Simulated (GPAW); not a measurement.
# Core-hole calculation of the N K edge in Ca2NF (R-3m), part 2 of 3

What does one-electron theory with a core hole give for the N K edge of Ca2NF (R-3m)?

GPAW 26.7.0; X-ray absorption from dipole matrix elements to empty bands, plane-wave PAW LDA.

So far. Step 2 (Ground state of the crystal): The mesh shows a gap of 1.71 eV, so the hole is first treated in a charged cell, without the excited electron. Step 3 (Spectrum without a core hole, N atom 4): Main maxima below 24 eV (height): 4.4 eV (1.98), 6.5 eV (2.81), 10.3 eV (1.26), 13.2 eV (1.04) and 23.3 eV (1.25). A K edge sees empty p states on the absorber.

**5. Spectrum with FCH, N atom 4**

The holes are 7.1 Å apart. In GPAW the data set carries the hole's charge, so charge=0 means a charged cell and charge=-1 a neutral one. The excited electron is left out and a uniform background balances the charge. After the field has converged, empty bands are computed with the density fixed and the dipole matrix elements are summed.

Input file xas.py:

```python
import numpy as np
from ase import Atoms
from ase.parallel import parprint, paropen
from gpaw import GPAW, PW, FermiDirac, Mixer, MixerDif, setup_paths
from gpaw.test import gen
setup_paths.insert(0, '.')
gen('N', name='fch1s', xcname='LDA', corehole=(1, 0, 1), write_xml=True)
from gpaw.mpi import world
world.barrier()

atoms = Atoms('Ca8F4N4',
    cell=[[-7.08696644, 0, 0],
     [3.54348322, -6.13749297, 0],
     [3.54348322, -2.04583099, 5.82152056]],
    scaled_positions=[[0.738598, 0.261402, 0.215794],
     [0.238598, 0.761402, 0.215794],
     [0.238598, 0.261402, 0.215794],
     [0.738598, 0.761402, 0.215794],
     [0.261402, 0.738598, 0.784206],
     [0.761402, 0.238598, 0.784206],
     [0.761402, 0.738598, 0.784206],
     [0.261402, 0.238598, 0.784206],
     [0.5, 0.5, 0.5],
     [0, 0, 0.5],
     [0, 0.5, 0.5],
     [0.5, 0, 0.5],
     [0, 0, 0],
     [0.5, 0.5, 0],
     [0.5, 0, 0],
     [0, 0.5, 0]],
    pbc=True)
atoms.calc = calc = GPAW(legacy_gpaw=True, mode=PW(500), xc='LDA', setups={12: 'fch1s'},
    kpts={'size': (3, 3, 3), 'gamma': True}, occupations=FermiDirac(0.02),
    charge=0, mixer=Mixer(0.1, 5, 50), maxiter=150,
    convergence={'density': 0.0001}, txt='scf.txt')
energy = atoms.get_potential_energy() + calc.get_reference_energy()
ef = calc.get_fermi_level()
out = dict(energy=energy, fermi=ef, forces=atoms.get_forces().tolist())
parprint(f'all-electron energy {energy:.4f} eV, Fermi level {ef:.4f} eV')
ev = np.array([[calc.get_eigenvalues(k, s) for k in range(len(calc.get_ibz_k_points()))] for s in range(calc.get_number_of_spins())])
out['homo'], out['lumo'], out['counts'] = ev[ev < ef].max(), ev[ev > ef].min(), sorted(set((ev < ef).sum((0, 2)).tolist()))
out['filled'] = (ev[:, 0] < ef).sum(1).tolist()

from ase.units import Ha
from gpaw.xas import dipole_matrix_elements
nb = int(calc.get_number_of_electrons() / 2) + 153
top, nb = nb, nb + 8 + nb // 12
nscf = calc.fixed_density(kpts={'size': (4, 4, 4), 'gamma': True}, nbands=nb,
    convergence={'bands': top, 'eigenstates': 1e-5}, maxiter=60, txt='nscf.txt')
cell = atoms.cell.array
ops = [cell.T @ U.T @ np.linalg.inv(cell.T) for U in nscf.wfs.kd.symmetry.op_scc]
filled = [64]  # bands filled in the ground state, by spin
E = np.arange(-6, 34, 0.1)
fwhm = np.interp(E, [4, 25], [0.9, 3.5])
Y, X, zero, highest = 0, 0, 1e9, 1e9
for spin in range(nscf.get_number_of_spins()):
    wfs = nscf.wfs
    A = dipole_matrix_elements(wfs.setups[12])
    eps = np.zeros((wfs.kd.nibzkpts, nb))
    d = np.zeros((3, A.shape[1], wfs.kd.nibzkpts, nb), complex)
    for kpt in wfs.kpt_u:
        if kpt.s == spin and 12 in kpt.P_ani:
            eps[kpt.k] = kpt.eps_n * Ha
            d[:, :, kpt.k] = (kpt.weight * wfs.nspins / 2) ** 0.5 * np.inner(A, kpt.P_ani[12])
    world.sum(eps)
    world.sum(d)
    T = np.einsum('amkn,bmkn->abkn', d, d.conj()).real
    T = sum(np.einsum('ai,ijkn,bj->abkn', R, T, R) for R in ops) / len(ops)
    empty = np.ones_like(eps, bool) & (np.arange(nb) >= filled[spin])
    zero, highest = min(zero, eps[empty].min()), min(highest, eps[:, top - 1].min())
    lines = [(eps, T, empty)] if spin == 0 else lines + [(eps, T, empty)]
for eps, T, empty in lines:
    f = np.einsum('aakn->akn', T).reshape(3, -1)
    x = eps.ravel() - zero
    w = np.interp(x, E, fwhm) / 2.35482
    g = np.exp(-0.5 * ((E[:, None] - x) / w) ** 2) / (w * (2 * np.pi) ** 0.5)
    Y = Y + (f * empty.ravel()) @ g.T
    X = X + (f * ~empty.ravel()) @ g.T
out.update(E=E.round(2).tolist(), xas=Y.tolist(), xes=X.tolist(), zero=zero, valid=highest - zero, nk=len(eps), nb=nb)
for i in range(0, len(E), 10):
    parprint(f'{E[i]:7.2f}', *(f'{v:10.3e}' for v in Y[:, i]))
import json
with paropen('out.json', 'w') as f:
    json.dump(out, f)
```

The run is started by

```bash
$ OMP_NUM_THREADS=1 mpirun -n 4 gpaw python xas.py
```

Numbers of over 12 decimals in the logs are rounded to 6 here.

The program printed:

```text
Input parameters:
  convergence: {density: 0.0001}
  kpts: {gamma: True,
         size: (3, 3, 3)}
  maxiter: 150
  mixer: {backend: pulay,
          beta: 0.1,
          method: separate,
          nmaxold: 5,
          weight: 50}
  mode: {ecut: 500.0,
         name: pw}
  occupations: {fixmagmom: False,
                name: fermi-dirac,
                width: 0.02}
  setups: {12: fch1s}

Initialize ...

[... PAW data sets ...]

Reference energy: -163993.895530  # eV

Spin-paired calculation

[... convergence settings ...]
Symmetries present (total): 4
  [... symmetry matrices ...]

27 k-points: 3 x 3 x 3 Monkhorst-Pack grid
10 k-points in the irreducible part of the Brillouin zone
       k-points in crystal coordinates                weights
   0:     0.00000000    0.00000000    0.00000000          1/27
   1:     0.00000000    0.00000000    0.33333333          2/27
   2:     0.00000000    0.33333333   -0.33333333          2/27
   3:     0.00000000    0.33333333    0.00000000          2/27
   4:     0.00000000    0.33333333    0.33333333          2/27
   5:     0.33333333    0.00000000   -0.33333333          4/27
   6:     0.33333333    0.00000000    0.00000000          4/27
   7:     0.33333333    0.00000000    0.33333333          4/27
   8:     0.33333333    0.33333333    0.00000000          4/27
   9:     0.33333333    0.33333333    0.33333333          2/27

Wave functions: Plane wave expansion
  Cutoff energy: 500.000 eV
  Number of coefficients (min, max): 6387, 6441
  Pulay-stress correction: 0.000000 eV/Ang^3 (de/decut=0.000000)
  Using FFTW library
  Wavefunction extrapolation:
    Improved wavefunction reuse through dual PAW basis

Occupation numbers: Fermi-Dirac:
  width: 0.0200  # eV

Eigensolver
   Davidson(niter=2)

Densities:
  Coarse grid: 40*40*40 grid
  Fine grid: 80*80*80 grid
  Total Charge: 1.000000

Density mixing:
  Method: separate
  Backend: pulay
  Linear mixing parameter: 0.1
  old densities: 5
  Width of damping distribution: 1.1
  Damping of long wavelength oscillations: 50

[... Hamiltonian set-up ...]
Number of atoms: 16
Number of atomic orbitals: 72
Number of bands in calculation: 72
Number of valence electrons: 128
Bands to converge: occupied

... initialized

Initializing position-dependent things.

Density initialized from atomic densities
Creating initial wave functions:
  72 bands from LCAO basis set

             Ca       Ca
                Ca      Ca
                 F        F
         Ca       Ca
           N       N
            Ca       Ca

Atomic positions and initial magnetic moments

Positions:
   0 Ca    -3.543483   -2.045831    1.256249    ( 0.0000,  0.0000,  0.0000)
   1 Ca     1.771742   -5.114577    1.256249    ( 0.0000,  0.0000,  0.0000)
   2 Ca    -0.000000   -2.045831    1.256249    ( 0.0000,  0.0000,  0.0000)
   3 Ca    -1.771742   -5.114577    1.256249    ( 0.0000,  0.0000,  0.0000)
   4 Ca     3.543483   -6.137493    4.565271    ( 0.0000,  0.0000,  0.0000)
   5 Ca    -1.771742   -3.068746    4.565271    ( 0.0000,  0.0000,  0.0000)
   6 Ca    -0.000000   -6.137493    4.565271    ( 0.0000,  0.0000,  0.0000)
[...]
13 N     -1.771742   -3.068746    0.000000    ( 0.0000,  0.0000,  0.0000)
  14 N     -3.543483    0.000000    0.000000    ( 0.0000,  0.0000,  0.0000)
  15 N      1.771742   -3.068746    0.000000    ( 0.0000,  0.0000,  0.0000)

Unit cell:
           periodic     x           y           z      points  spacing
  1. axis:    yes   -7.086966    0.000000    0.000000    40     0.1448
  2. axis:    yes    3.543483   -6.137493    0.000000    40     0.1448
  3. axis:    yes    3.543483   -2.045831    5.821521    40     0.1455

  Lengths:   7.086966   7.086966   7.115603
  Angles:   60.133037 119.866963 120.000000

Effective grid spacing dv^(1/3) = 0.1582

iter:   1  -145.035287
iter:   2  -132.552902   -0.39  -0.95
iter:   3  -121.145997   -0.15  -1.06
iter:   4  -120.565058   -1.43  -1.33
iter:   5  -120.234679   -1.29  -1.42
iter:   6  -120.239781   -0.96  -1.67
iter:   7  -119.839610   -1.54  -1.81
iter:   8  -119.737174   -2.38  -2.03
iter:   9  -119.778516   -1.89  -2.27
iter:  10  -119.704138   -2.31  -2.35
iter:  11  -119.700900   -3.30  -2.80
iter:  12  -119.700279c  -4.64  -3.00
iter:  13  -119.701338c  -3.70  -3.13
iter:  14  -119.699891c  -3.93  -3.12
iter:  15  -119.699931c  -4.60  -3.55
iter:  16  -119.699845c  -5.26  -3.47
iter:  17  -119.699927c  -5.45  -3.52
iter:  18  -119.699833c  -4.80  -3.57
iter:  19  -119.699918c  -5.04  -3.91
iter:  20  -119.699815c  -4.90  -3.70
iter:  21  -119.699809c  -6.78  -4.28c
iter:  22  -119.699811c  -6.09  -4.46c
iter:  23  -119.699807c  -6.78  -4.48c
iter:  24  -119.699809c  -6.59  -4.84c
iter:  25  -119.699808c  -8.14c -4.65c

Converged after 25 iterations.

Dipole moment: (-0.000000, 0.000000, 0.000000) |e|*Ang

Energy contributions relative to reference atoms: (reference = -163993.895530)

Kinetic:        +30.780519
Potential:      -30.165687
External:        +0.000000
XC:            -115.689446
Entropy (-ST):   -0.000000
Local:           -4.625195
SIC:             +0.000000
--------------------------
Free energy:   -119.699808
Extrapolated:  -119.699808

Showing only first 2 kpts
 Kpt  Band  Eigenvalues  Occupancy
  0    62      5.02778    2.00000
  0    63      5.02779    2.00000
  0    64      6.70395    0.00000
  0    65      7.24681    0.00000

  1    62      4.98719    2.00000
  1    63      4.98720    2.00000
  1    64      7.46932    0.00000
[...]
Fermi level: 6.08201

Gap: 1.676 eV
Transition (v -> c):
  (s=0, k=0, n=63, [0.00, 0.00, 0.00]) -> (s=0, k=0, n=64, [0.00, 0.00, 0.00])
No difference between direct/indirect transitions

Forces in eV/Ang:
  0 Ca    0.00000   -0.00000    0.09916
  1 Ca   -0.38013    0.21947    0.19614
  2 Ca    0.00000   -0.43894    0.19614
  3 Ca    0.38013    0.21947    0.19614
  4 Ca    0.00000    0.00000   -0.09916
  5 Ca    0.38013   -0.21947   -0.19614
  6 Ca    0.00000    0.43894   -0.19614
[...]
13 N     0.00000    0.00000    0.00000
 14 N     0.00000    0.00000    0.00000
 15 N     0.00000    0.00000    0.00000
Scalar-relativistic atomic LDA calculation for N (Nitrogen, Z=7)
Core hole in 1s state (1s occupation: 1.0)
300 radial gridpoints.
|------------------------------------------------|
|------------------------------------------------|
[... the atom generator's iteration count ...]

Energy contributions:
-------------------------
Kinetic:      +38.530757
XC:            -4.452581
Potential:    -72.816894
-------------------------
Total:        -38.738717

state      eigenvalue         ekin         rmax
-----------------------------------------------
1s^1.0 :   -16.643762    23.347388        0.145
2s^2.0 :    -1.332146     3.154276        0.915
2p^3.0 :    -0.925852     2.958273        0.782
-----------------------------------------------
(units: Bohr and Hartree)

Generating PAW setup
Kinetic energy of the core from tauc = 23.362075
Cutoffs:
rc(s)=1.140
rc(p)=1.000
rc(d)=1.090
rc(vbar)=1.120
rc(comp)=1.090
rc(nct)=1.140

Kinetic energy of the core states: 23.347388
Charge: 1.0
Core electrons: 1.0
Valence electrons: 5.0
Pseudo-core charge: 0.003881
Shape function alpha=8.417
Pseudo-electron charge 4.904142
state    eigenvalue         norm
--------------------------------
2s(2) :    -1.332146     1.098259
*s    :    -0.332146
2p(3) :    -0.925852     0.901248
*p    :     0.074148
*d    :     0.000000
--------------------------------

Diagonalizing with gridspacing h=0.050

state   all-electron     PAW
-------------------------------
2s:      -1.332146    -1.333594
2p:      -0.925852    -0.929974
*d:                   -0.063788
*f:                   -0.013854
-------------------------------
all-electron energy -164113.5953 eV, Fermi level 6.0820 eV
[...]
31.00  1.112e-04  1.112e-04  8.901e-05
  32.00  1.128e-04  1.129e-04  7.827e-05
  33.00  1.015e-04  1.019e-04  6.723e-05
```

Wall time 4.8 min (4 MPI ranks of Arm Neoverse V2, shared host); peak memory 0.6 GiB; 19 min of CPU time.

The N K spectrum, N atom 4, full core hole (charged cell) (energy from the lowest empty level; intensity scaled to a mean of 1 over the first 20 eV; polarised curves are means over the symmetry-equivalent atoms):

```
E (eV)  isotropic  ε ⊥ c  ε ∥ c
  -2.0       0.00   0.00   0.00
  -1.0       0.00   0.00   0.00
   0.0       0.01   0.01   0.01
   1.0       0.28   0.26   0.30
   2.0       1.08   0.67   1.90
   3.0       2.03   1.71   2.68
   4.0       2.32   2.62   1.73
   5.0       2.06   2.02   2.13
   6.0       2.13   2.43   1.53
   7.0       0.82   0.74   0.98
   8.0       0.71   0.53   1.08
   9.0       1.00   0.97   1.07
  10.0       1.14   1.29   0.86
  11.0       0.84   1.03   0.44
  12.0       0.83   1.04   0.42
  13.0       0.90   0.97   0.75
  14.0       0.72   0.63   0.89
  15.0       0.54   0.44   0.75
  16.0       0.49   0.40   0.66
  17.0       0.45   0.40   0.54
  18.0       0.50   0.50   0.51
  19.0       0.67   0.67   0.68
  20.0       0.92   0.85   1.08
  21.0       1.20   1.02   1.55
  22.0       1.35   1.19   1.67
  23.0       1.31   1.30   1.31
  24.0       1.09   1.21   0.86
  25.0       0.80   0.92   0.56
  26.0       0.59   0.66   0.44
  27.0       0.55   0.58   0.47
  28.0       0.63   0.65   0.60
```

Main maxima below 24 eV (height): 3.8 eV (2.40), 5.6 eV (2.49), 9.7 eV (1.18), 12.8 eV (0.90) and 22.3 eV (1.36). 

The hole costs E(hole) − E(ground) = 393.18 eV, and the lowest empty level of the hole cell on the spectrum's mesh lies at 6.70 eV, which puts the zero at 399.88 eV. One term is added: -7.76 eV, since the hole is spin-paired here and a spin-polarised one costs that much less in the free atom (computed apart). The photon energy is then 392.12 eV. The functional and the charged cell's background leave an error in such absolute values: in the free atom LDA prices this hole 3.5 eV below PBE (computed apart), and PBE is itself good to a few eV.

**6. Reference energy of the cell**

The cell and mesh change for the next run, so it gets a reference energy of its own.

Input file scf.py:

```python
import numpy as np
from ase import Atoms
from ase.parallel import parprint, paropen
from gpaw import GPAW, PW, FermiDirac, Mixer, MixerDif, setup_paths
from gpaw.test import gen
setup_paths.insert(0, '.')
gen('N', name='nch1s', xcname='LDA', corehole=(1, 0, 0), write_xml=True)
from gpaw.mpi import world
world.barrier()

atoms = Atoms('Ca2FN',
    cell=[[-3.54348322, 0, 0],
     [1.77174161, -3.06874649, 0],
     [1.77174161, 1.0229155, 5.82152056]],
    scaled_positions=[[0.477196, 0.738598, 0.215794],
     [0.522804, 0.261402, 0.784206],
     [0, 0.5, 0.5],
     [0, 0, 0]],
    pbc=True)
atoms.calc = calc = GPAW(legacy_gpaw=True, mode=PW(500), xc='LDA', setups={3: 'nch1s'},
    kpts={'size': (6, 6, 6), 'gamma': True}, occupations=FermiDirac(0.02),
    charge=0, mixer=Mixer(0.1, 5, 50), maxiter=150,
    convergence={'density': 0.0001}, txt='scf.txt')
energy = atoms.get_potential_energy() + calc.get_reference_energy()
ef = calc.get_fermi_level()
out = dict(energy=energy, fermi=ef, forces=atoms.get_forces().tolist())
parprint(f'all-electron energy {energy:.4f} eV, Fermi level {ef:.4f} eV')
ev = np.array([[calc.get_eigenvalues(k, s) for k in range(len(calc.get_ibz_k_points()))] for s in range(calc.get_number_of_spins())])
out['homo'], out['lumo'], out['counts'] = ev[ev < ef].max(), ev[ev > ef].min(), sorted(set((ev < ef).sum((0, 2)).tolist()))
out['filled'] = (ev[:, 0] < ef).sum(1).tolist()
import json
with paropen('out.json', 'w') as f:
    json.dump(out, f)
```

The run is started by

```bash
$ OMP_NUM_THREADS=1 mpirun -n 4 gpaw python scf.py
```

The program printed:

```text
Input parameters:
  convergence: {density: 0.0001}
  kpts: {gamma: True,
         size: (6, 6, 6)}
  maxiter: 150
  mixer: {backend: pulay,
          beta: 0.1,
          method: separate,
          nmaxold: 5,
          weight: 50}
  mode: {ecut: 500.0,
         name: pw}
  occupations: {fixmagmom: False,
                name: fermi-dirac,
                width: 0.02}
  setups: {3: nch1s}

Initialize ...

[...]
warnings.warn('Using symmetrized grid: ({},{},{}).\n'.format(*N_c))
<dir> UserWarning: Using symmetrized grid: (32,32,32).

  warnings.warn('Using symmetrized grid: ({},{},{}).\n'.format(*N_c))
<dir> UserWarning: Initial realspace grid (20,20,32) inconsistent with symmetries.
  warnings.warn(
<dir> UserWarning: Using symmetrized grid: (32,32,32).

  warnings.warn('Using symmetrized grid: ({},{},{}).\n'.format(*N_c))
all-electron energy -41126.6953 eV, Fermi level 5.9404 eV
[key lines of the parts left out:]
Converged after 20 iterations.
Dipole moment: (-0.000000, 0.000000, 0.000000) |e|*Ang
Free energy:    -24.036351
Fermi level: 5.94036
```

The job ended after 18 s (4 MPI ranks; peak memory 0.22 GiB; 70 s of CPU time).

**7. Spectrum with FCH, N atom 4**

A smaller cell brings the holes closer; here they are 3.5 Å apart.

Changed against the first core-hole run: supercell atoms from 16 to 4; the field's mesh follows (3×3×3 to 6×6×6).

xas.py, as its differences from that of step 5:

```diff
@@ -10,25 +10,13 @@
 
-atoms = Atoms('Ca8F4N4',
-    cell=[[-7.08696644, 0, 0],
-     [3.54348322, -6.13749297, 0],
-     [3.54348322, -2.04583099, 5.82152056]],
-    scaled_positions=[[0.738598, 0.261402, 0.215794],
-     [0.238598, 0.761402, 0.215794],
-     [0.238598, 0.261402, 0.215794],
-     [0.738598, 0.761402, 0.215794],
-     [0.261402, 0.738598, 0.784206],
-     [0.761402, 0.238598, 0.784206],
-     [0.761402, 0.738598, 0.784206],
-     [0.261402, 0.238598, 0.784206],
-     [0.5, 0.5, 0.5],
-     [0, 0, 0.5],
+atoms = Atoms('Ca2FN',
+    cell=[[-3.54348322, 0, 0],
+     [1.77174161, -3.06874649, 0],
+     [1.77174161, 1.0229155, 5.82152056]],
+    scaled_positions=[[0.477196, 0.738598, 0.215794],
+     [0.522804, 0.261402, 0.784206],
      [0, 0.5, 0.5],
-     [0.5, 0, 0.5],
-     [0, 0, 0],
-     [0.5, 0.5, 0],
-     [0.5, 0, 0],
-     [0, 0.5, 0]],
+     [0, 0, 0]],
     pbc=True)
-atoms.calc = calc = GPAW(legacy_gpaw=True, mode=PW(500), xc='LDA', setups={12: 'fch1s'},
-    kpts={'size': (3, 3, 3), 'gamma': True}, occupations=FermiDirac(0.02),
+atoms.calc = calc = GPAW(legacy_gpaw=True, mode=PW(500), xc='LDA', setups={3: 'fch1s'},
+    kpts={'size': (6, 6, 6), 'gamma': True}, occupations=FermiDirac(0.02),
     charge=0, mixer=Mixer(0.1, 5, 50), maxiter=150,
@@ -45,5 +33,5 @@
 from gpaw.xas import dipole_matrix_elements
-nb = int(calc.get_number_of_electrons() / 2) + 153
+nb = int(calc.get_number_of_electrons() / 2) + 41
 top, nb = nb, nb + 8 + nb // 12
-nscf = calc.fixed_density(kpts={'size': (4, 4, 4), 'gamma': True}, nbands=nb,
+nscf = calc.fixed_density(kpts={'size': (8, 8, 8), 'gamma': True}, nbands=nb,
     convergence={'bands': top, 'eigenstates': 1e-5}, maxiter=60, txt='nscf.txt')
@@ -51,3 +39,3 @@
 ops = [cell.T @ U.T @ np.linalg.inv(cell.T) for U in nscf.wfs.kd.symmetry.op_scc]
-filled = [64]  # bands filled in the ground state, by spin
+filled = [16]  # bands filled in the ground state, by spin
 E = np.arange(-6, 34, 0.1)
@@ -57,3 +45,3 @@
     wfs = nscf.wfs
-    A = dipole_matrix_elements(wfs.setups[12])
+    A = dipole_matrix_elements(wfs.setups[3])
     eps = np.zeros((wfs.kd.nibzkpts, nb))
@@ -61,5 +49,5 @@
     for kpt in wfs.kpt_u:
-        if kpt.s == spin and 12 in kpt.P_ani:
+        if kpt.s == spin and 3 in kpt.P_ani:
             eps[kpt.k] = kpt.eps_n * Ha
-            d[:, :, kpt.k] = (kpt.weight * wfs.nspins / 2) ** 0.5 * np.inner(A, kpt.P_ani[12])
+            d[:, :, kpt.k] = (kpt.weight * wfs.nspins / 2) ** 0.5 * np.inner(A, kpt.P_ani[3])
     world.sum(eps)
```

The run is started by

```bash
$ OMP_NUM_THREADS=1 mpirun -n 4 gpaw python xas.py
```

The program printed:

```text
Input parameters:
  convergence: {density: 0.0001}
  kpts: {gamma: True,
         size: (6, 6, 6)}
  maxiter: 150
  mixer: {backend: pulay,
          beta: 0.1,
          method: separate,
          nmaxold: 5,
          weight: 50}
  mode: {ecut: 500.0,
         name: pw}
  occupations: {fixmagmom: False,
                name: fermi-dirac,
                width: 0.02}
  setups: {3: fch1s}

Initialize ...

[...]
warnings.warn(
<dir> UserWarning: Using symmetrized grid: (32,32,32).

  warnings.warn('Using symmetrized grid: ({},{},{}).\n'.format(*N_c))
<dir> UserWarning: Using symmetrized grid: (32,32,32).

  warnings.warn('Using symmetrized grid: ({},{},{}).\n'.format(*N_c))
all-electron energy -40733.5711 eV, Fermi level 4.2579 eV
[...]
32.00  1.160e-04  1.160e-04  8.083e-05
  33.00  9.794e-05  9.794e-05  6.998e-05
[key lines of the parts left out:]
Converged after 23 iterations.
Dipole moment: (-0.000000, 0.000000, 0.000000) |e|*Ang
Free energy:    -47.652387
Fermi level: 4.25789
```

Wall time 73 s (4 MPI ranks); peak memory 0.38 GiB; 4.8 min of CPU time.

These settings depart from the first run's and aren't meant as converged.

The scaled spectrum changes by 19 % r.m.s. The highest intensity below 16 eV goes from 5.6 eV (2.49) to 5.3 eV (2.82).

| E (eV) | first run | this run |
| --- | --- | --- |
| -2.0 | 0.00 | 0.00 |
| -0.5 | 0.00 | 0.00 |
| 1.0 | 0.28 | 0.38 |
| 2.5 | 1.63 | 2.37 |
| 4.0 | 2.32 | 1.68 |
| 5.5 | 2.48 | 2.73 |
| 7.0 | 0.82 | 0.80 |
| 8.5 | 0.82 | 1.04 |
| 10.0 | 1.14 | 0.83 |
| 11.5 | 0.79 | 0.89 |
| 13.0 | 0.90 | 0.94 |
| 14.5 | 0.61 | 0.52 |
| 16.0 | 0.49 | 0.43 |
| 17.5 | 0.46 | 0.43 |
| 19.0 | 0.67 | 0.66 |
| 20.5 | 1.07 | 1.16 |
| 22.0 | 1.35 | 1.52 |
| 23.5 | 1.22 | 1.17 |
| 25.0 | 0.80 | 0.65 |
| 26.5 | 0.54 | 0.49 |
| 28.0 | 0.63 | 0.63 |

(Continued in part 3 of 3.)

[Banner, clock and machine lines of the logs are left out without a mark of their own.]

[Logs are printed without paths, hosts, clocks, repeated set-up lines and the standing remarks that a program may print on its own settings, such as how far it seeks lower states.]

[Hosts, paths, dates, database ids (printed as entryN), source tags and the programs' standing remarks are cut or masked in the printed files.]

[Lists of maxima count a maximum above −3 eV only where it reaches 4 % of the highest in the window and stands out from its surroundings by 2 % of it (1.5 % where it reaches 55 %); shoulders and weaker maxima are passed over, and of the rest the first, up to two pre-edge ones and the few strongest are named.]
